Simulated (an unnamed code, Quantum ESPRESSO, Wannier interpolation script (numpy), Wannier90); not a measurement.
# CoH: anisotropy of the anomalous Hall effect

Aim: see how the Hall vector of CoH follows the direction of the moments.

Method: PBEsol, plane waves, spinors with spin–orbit coupling; Wannier interpolation on the unnamed code's states.

This is a report of a sequence of runs, with most program output left out.

## Step 1: Starting point

It takes space group Fm-3m (No. 225, cubic). The conventional cell has a = 3.686 Å, b = 3.686 Å, c = 3.686 Å, α = 90.00°, β = 90.00°, γ = 90.00°. Co has 6 H at 1.84 Å nearest. Nearest to H lie 6 Co at 1.84 Å. Farther neighbours are not listed.

Coordinates:

```cif
data_structure
_symmetry_space_group_name_H-M 'P 1'
_symmetry_Int_Tables_number 1
_cell_length_a 2.6063
_cell_length_b 2.6063
_cell_length_c 2.6063
_cell_angle_alpha 60.000
_cell_angle_beta 60.000
_cell_angle_gamma 60.000
_cell_volume 12.52
loop_
_atom_site_label
_atom_site_type_symbol
_atom_site_fract_x
_atom_site_fract_y
_atom_site_fract_z
_atom_site_occupancy
Co1 Co 0.00000 0.00000 0.00000 1
H2 H 0.50000 0.50000 0.50000 1
```

The cell is taken from the Materials Project. The cell comes from a database of computed structures and need not be a phase that has been made.

## Step 2: The state with spin–orbit coupling, the unnamed code

Without spin–orbit coupling the anomalous Hall conductivity of a collinear magnet vanishes, so the run uses two-component states. It also sets the energy scale for the windows of the Wannier step. With the coupling on, the direction of the moments lowers the symmetry and decides which components may be finite. A path through the zone is solved too, as a test for the model.

Starting order: parallel moments, majority spin along (0.00, 0.00, 1.00).

input.yaml

```yaml
crystal:
  lattice:
    - [0.0, 1.84296171, 1.84296171]
    - [1.84296171, 0.0, 1.84296171]
    - [1.84296171, 1.84296171, 0.0]
  atoms:
    - { symbol: Co, position: [0.0, 0.0, 0.0], spin: 2.0, spin_axis: [0.0, 0.0, 1.0] }
    - { symbol: H, position: [0.5, 0.5, 0.5] }
kpoints:
  mp_grid: { grid: [10, 10, 10] }
  band_path:
    path:
      - [0.0, 0.0, 0.0]
      - [0.5, 0.0, 0.5]
      - [0.625, 0.25, 0.625]
      - [0.375, 0.375, 0.75]
      - [0.0, 0.0, 0.0]
      - [0.5, 0.5, 0.5]
    npoints: 15
scf:
  occupations: { method: fermi_dirac, width: 0.05 }
  n_extra_bands: 12
  max_iter: 120
hamiltonian:
  xc: pbesol
  pseudopotentials: { kind: nc_fr }
magnetization:
  noncollinear: true
  spin_orbit: true
basis:
  ecutwfc: 1040.0
output:
  write_bands: true
  eigenvalues: true
checkpoint:
  write: ck
```

Launch:

```sh
> dft run input.yaml --threads 2 --pin off --max-ram 6144MiB --backend cpu --events-out ev --progress --plain --runs-dir out
```

It took 15 s on 2 threads of Intel Xeon 6975P-C (Granite Rapids), shared host; peak memory 0.5 GiB; 28 s of CPU time.

Read from the output:

- Fermi energy: 18.06 eV
- magnetization: 1.209 μB

The run ends ferromagnetic, in the typed pattern.

The cutoff lies under the one recommended for these potentials, to save time; total energies need not be converged at it.

## Step 3: Overlaps and projections

The dense sums are done on a tight-binding model made from this coarse mesh. The frozen window covers the Fermi energy, where the model has to be best; the outer window reaches high to give the trial orbitals states to project on.

Trial orbitals: Co 4s, Co 4p, Co 3d and H 1s (20 spinor functions). The windows are counted from the Fermi energy of the run before: outer to 48.0 eV above it, frozen to 3.0 eV.

input.yaml, the sections that differ from step 2:

```yaml
kpoints:
  mp_grid: { grid: [10, 10, 10] }
checkpoint:
  read: ck
  post_process_only: true
output:
  wannier:
    kmesh: [6, 6, 6]
    projections:
      - { species: Co, l: s, shell: 4 }
      - { species: Co, l: p, shell: 4 }
      - { species: Co, l: d, shell: 3 }
      - { species: H, l: s, shell: 1 }
    seedname: w
    disentanglement: { window: [5.34, 66.06], frozen_window: [5.34, 21.06] }
# crystal, scf, hamiltonian, magnetization, basis: as in step 2
```

Wall time 15 s (2 threads); peak memory 0.63 GiB; 26 s of CPU time.

The run warns that some states missed the solver's threshold; the test on the path below shows whether that reached the model.

The run wrote the overlaps, projections and energies for the next step.

## Step 4: Sums over the zone

Now the model is summed over the zone. Several meshes show the convergence; the finer ones use the symmetry of the state to skip equivalent points.

A script picks the subspace from the projections, lowers the spread by a short descent, and takes spin and orbital operators from the orthonormalised projections. Pairs of states closer than 0.02 eV are damped in the spin and orbital sums (the key broadening serves the optics alone). Meshes are rounded to multiples of the Wannier mesh, and the results are averaged over the point group, which imposes its zeros and equalities. The tops of the windows are set anew from the energies on the Wannier mesh. The key l_leaves_out drops the listed p shells from the orbital operator. Vectors are given as (σ_yz, σ_zx, σ_xy). The axis is that of the majority spin, which the programs print as a positive magnetization (up less down electrons); the magnetic moment of electrons points against their spin, so papers that count along it give the other sign.

berry.in

```
seed = w
model = projections
fermi_energy = 18.05696
temperature = 200
threads = 2
electrons = 10
moments = -0.000 -0.000 1.208  0.000 0.000 0.436
meshes = 30 30 30  66 66 66  96 96 96
reduce_mesh = true
outer_window = 5.34 54.54
frozen_window = 5.34 21.06
subspace_iterations = 15
spread_steps = 150
start = atomic
l_leaves_out = 2  # p shells of the metals
broadening = 0.05
plane = -0.5 -0.5 -0.0  1 0 0  0 1 0
plane_points = 61
node_window = 0.2
node_mesh = 14
tight_binding_limit = true
bands_file = bands.tsv
path = 0 0 0  0.5 0 0.5  0.625 0.25 0.625  0.375 0.375 0.75  0 0 0  0.5 0.5 0.5
check_window = 1.5
```

Launch:

```sh
> python berry.py berry.in
```

Wall time 73 s (2 threads); peak memory 0.33 GiB; 2.2 min of CPU time.

The model follows the run's bands within 1.5 eV of the Fermi energy to 17 meV r.m.s. and 169 meV at worst, inside the 50 and 400 meV that were set as limits.

On the meshes from coarse to fine the Hall conductivity along the spin axis at 200 K reads -265, -281 and -282 S/cm. The last step changes it by under 1 %, so at the Fermi energy the sum has settled for this model.

On the meshes from coarse to fine the spin Hall component z:xy at 200 K reads 121, 121 and 117 (hbar/e) S/cm. The last step changes it by about 4 %.

T = 200 K, mesh [96, 96, 96]. The anomalous Hall conductivity, xy by shift of the Fermi energy, zero at the neutral filling:

```csv
shift of the Fermi energy (eV),"anomalous Hall conductivity, xy (S/cm)"
-1.50,-1237
-1.35,-922
-1.20,-771
-1.05,-1538
-0.95,-2935
-0.80,-1312
-0.65,-682
-0.50,-846
-0.35,-501
-0.20,-375
-0.05,-291
0.00,-282
0.05,-245
0.20,-130
0.35,412
0.50,1270
0.65,530
0.80,474
0.95,267
1.05,198
1.20,138
1.35,103
1.50,80.1
```

T = 200 K, mesh [96, 96, 96]. Table of spin Hall conductivity, z:xy by shift of the Fermi energy, zero at the neutral filling:

shift of the Fermi energy (eV), spin Hall conductivity, z:xy ((hbar/e) S/cm) and a bar from the least value:
```
    -1.50       -565 ##
    -1.40       -672 
    -1.35       -584 ##
    -1.25       -427 ####
    -1.20       -239 ########
    -1.10        188 ###############
    -1.00        886 ###########################
    -0.95        924 ############################
    -0.85        508 ####################
    -0.75        266 ################
    -0.70        157 ##############
    -0.60         73 #############
    -0.55          1 ############
    -0.45        -36 ###########
    -0.35          6 ############
    -0.30         15 ############
    -0.20         40 ############
    -0.10         74 #############
    -0.05         91 #############
     0.00        117 ##############
     0.05        145 ##############
     0.10        179 ###############
     0.20        265 ################
     0.30        432 ###################
     0.35        610 ######################
     0.45       1056 ##############################
     0.55        688 ########################
     0.60        524 #####################
     0.70        424 ###################
     0.75        415 ###################
     0.85        272 ################
     0.95        192 ###############
     1.00        168 ###############
     1.10        135 ##############
     1.20        112 ##############
     1.25        104 #############
     1.35         90 #############
     1.40         84 #############
     1.50         74 #############
```

## Step 5: Self-consistent run, the unnamed code

The moments are set along another axis, and the chain is run anew.

Starting order: parallel moments, majority spin along (0.58, 0.58, 0.58).

input.yaml, the sections that differ from step 3:

```yaml
crystal:
  lattice:
    - [0.0, 1.84296171, 1.84296171]
    - [1.84296171, 0.0, 1.84296171]
    - [1.84296171, 1.84296171, 0.0]
  atoms:
    - { symbol: Co, position: [0.0, 0.0, 0.0], spin: 2.0, spin_axis: [0.57735027, 0.57735027, 0.57735027] }
    - { symbol: H, position: [0.5, 0.5, 0.5] }
kpoints:
  mp_grid: { grid: [10, 10, 10] }
  band_path:
    path:
      - [0.0, 0.0, 0.0]
      - [0.5, 0.0, 0.5]
      - [0.625, 0.25, 0.625]
      - [0.375, 0.375, 0.75]
      - [0.0, 0.0, 0.0]
      - [0.5, 0.5, 0.5]
    npoints: 15
output:
  write_bands: true
  eigenvalues: true
checkpoint:
  write: ck
# scf, hamiltonian, magnetization, basis: as in step 3
```

Launch:

```sh
> dft run input.yaml --threads 2 --pin off --max-ram 6144MiB --backend cpu --events-out ev --progress --plain --runs-dir out
```

It took 15 s on 2 threads; peak memory 0.51 GiB; 29 s of CPU time.

Numbers from this step:

```yaml
fermi_energy: 18.06 eV
magnetization: 1.209 μB
```

The run ends ferromagnetic, in the typed pattern.

## Step 6: The Wannier set

The Wannier step is made anew for this run.

Trial orbitals: Co 4s, Co 4p, Co 3d and H 1s (20 spinor functions). The windows are counted from the Fermi energy of the run before: outer to 48.0 eV above it, frozen to 3.0 eV.

input.yaml, the sections that differ from step 5:

```yaml
kpoints:
  mp_grid: { grid: [10, 10, 10] }
checkpoint:
  read: ck
  post_process_only: true
output:
  wannier:
    kmesh: [6, 6, 6]
    projections:
      - { species: Co, l: s, shell: 4 }
      - { species: Co, l: p, shell: 4 }
      - { species: Co, l: d, shell: 3 }
      - { species: H, l: s, shell: 1 }
    seedname: w
    disentanglement:
      window: [5.34, 66.06]
      frozen_window: [5.34, 21.06]
      conv_tol: 1.0e-07
      mix: 1.0
    minimise: true
    conv_tol: 1.0e-05
    max_iter: 1500
    write_tb: true
    ahc: { kmesh: [24, 24, 24], sigma_tolerance_s_per_cm: 10.0 }
# crystal, scf, hamiltonian, magnetization, basis: as in step 5
```

The job ended after 45 s (2 threads; peak memory 0.64 GiB; 86 s of CPU time).

Numbers from this step:

| Quantity | Value |
| --- | --- |
| gauge-invariant spread | 10.37 Å² |
| total spread | 13.19 Å² |
| line searches of the spread | 83 |
| subspace iterations | 39 |
| mean miss of frozen states between mesh points | 0.004419 eV |

The run warns that some states missed the solver's threshold; the test on the path below shows whether that reached the model.

## Step 7: Sums over the zone

The script again builds its own model from the overlaps and sums it.

Edit berry.in of step 4 so:

```diff
@@ -6,3 +6,3 @@
 electrons = 10
-moments = -0.000 -0.000 1.208  0.000 0.000 0.436
+moments = 0.698 0.698 0.698  0.252 0.252 0.252
 meshes = 30 30 30  66 66 66  96 96 96
@@ -14,4 +14,3 @@
 start = atomic
-l_leaves_out = 2  # p shells of the metals
-broadening = 0.05
+broadening = 0.2
 plane = -0.5 -0.5 -0.0  1 0 0  0 1 0
```

Launch:

```sh
> python berry.py berry.in
```

Elapsed: 83 s, on 2 threads; peak memory 0.34 GiB.

The model follows the run's bands within 1.5 eV of the Fermi energy to 17 meV r.m.s. and 168 meV at worst, inside the 50 and 400 meV that were set as limits.

On the meshes from coarse to fine the Hall conductivity along the spin axis at 200 K reads -281, -305 and -294 S/cm. The last step changes it by about 4 %.

T = 200 K, mesh [96, 96, 96]. The anomalous Hall conductivity, yz = zx = xy by shift of the Fermi energy, zero at the neutral filling:

```csv
shift of the Fermi energy (eV),"anomalous Hall conductivity, yz = zx = xy (S/cm)"
-1.50,-536
-1.40,-506
-1.30,-572
-1.20,-534
-1.10,-581
-1.00,-1152
-0.90,-1234
-0.80,-757
-0.65,-391
-0.55,-398
-0.45,-378
-0.35,-291
-0.25,-257
-0.15,-223
-0.05,-183
0.00,-170
0.05,-150
0.15,-55.3
0.25,-2.1
0.35,239
0.45,761
0.55,585
0.65,374
0.80,296
0.90,186
1.00,131
1.10,100
1.20,79.6
1.30,65
1.40,54.4
1.50,46.2
```

## Step 8: The runs together

```csv
run,Hall conductivity along the spin axis (S/cm),"miss along the path near the Fermi energy, r.m.s. (eV)",Hall vector (S/cm),core-minutes
"spin along (0.00, 0.00, 1.00)",-282,0.0168,"(0, 0, -282)",3.4
"spin along (0.58, 0.58, 0.58)",-294,0.0167,"(-170, -170, -170)",4.8
```

## Step 9: Outcome

| Item | Value |
| --- | --- |
| Hall conductivity along the spin axis, spin along (0.00, 0.00, 1.00) | -282 S/cm |
| Hall conductivity along the spin axis, spin along (0.58, 0.58, 0.58) | -294 S/cm |

**Reading.** The part along the spin axis is -282 and -294 S/cm for the axes in turn, a spread of 4.1 % of the largest, against a last mesh step of up to 11 S/cm. In doubt for spin along (0.00, 0.00, 1.00): the spin Hall value (on the coarsest mesh the averaging over the point group removed a part that isn't small against it). The key l_leaves_out is set in some of the runs alone, so the orbital Hall values in their logs rest on different operators. Some of the Wannier steps also ran the program's own minimisation, which adds to their cost and isn't used in the sums. The free energies of the axes agree within 0.05 meV a cell, too close to name an easy axis. Only the intrinsic part is computed; wherever there are carriers, scattering adds side-jump and skew parts of either sign. The typed magnetic state was kept; it was not shown to be the lowest, and a real sample may order otherwise. The cell comes from a database of computed structures and need not be a phase that has been made.

[Logs and program files are shortened in this print: banners, set-up blocks, solver, clock and traceback lines can be left out without a mark of their own.]

[Logs are printed without paths, hosts, clocks, repeated set-up lines and the standing remarks that a program may print on its own settings, such as how far it seeks lower states.]

[Hosts, paths, dates, database ids (printed as entryN), source tags and the programs' standing remarks are cut or masked in the printed files.]

[Where a cell is said to come from a database of computed structures, the database is the Materials Project.]

[Lattice constants of own cells that a recipe calls measured were typed without a cited source.]

[This study's Quantum ESPRESSO runs used version 7.5.]
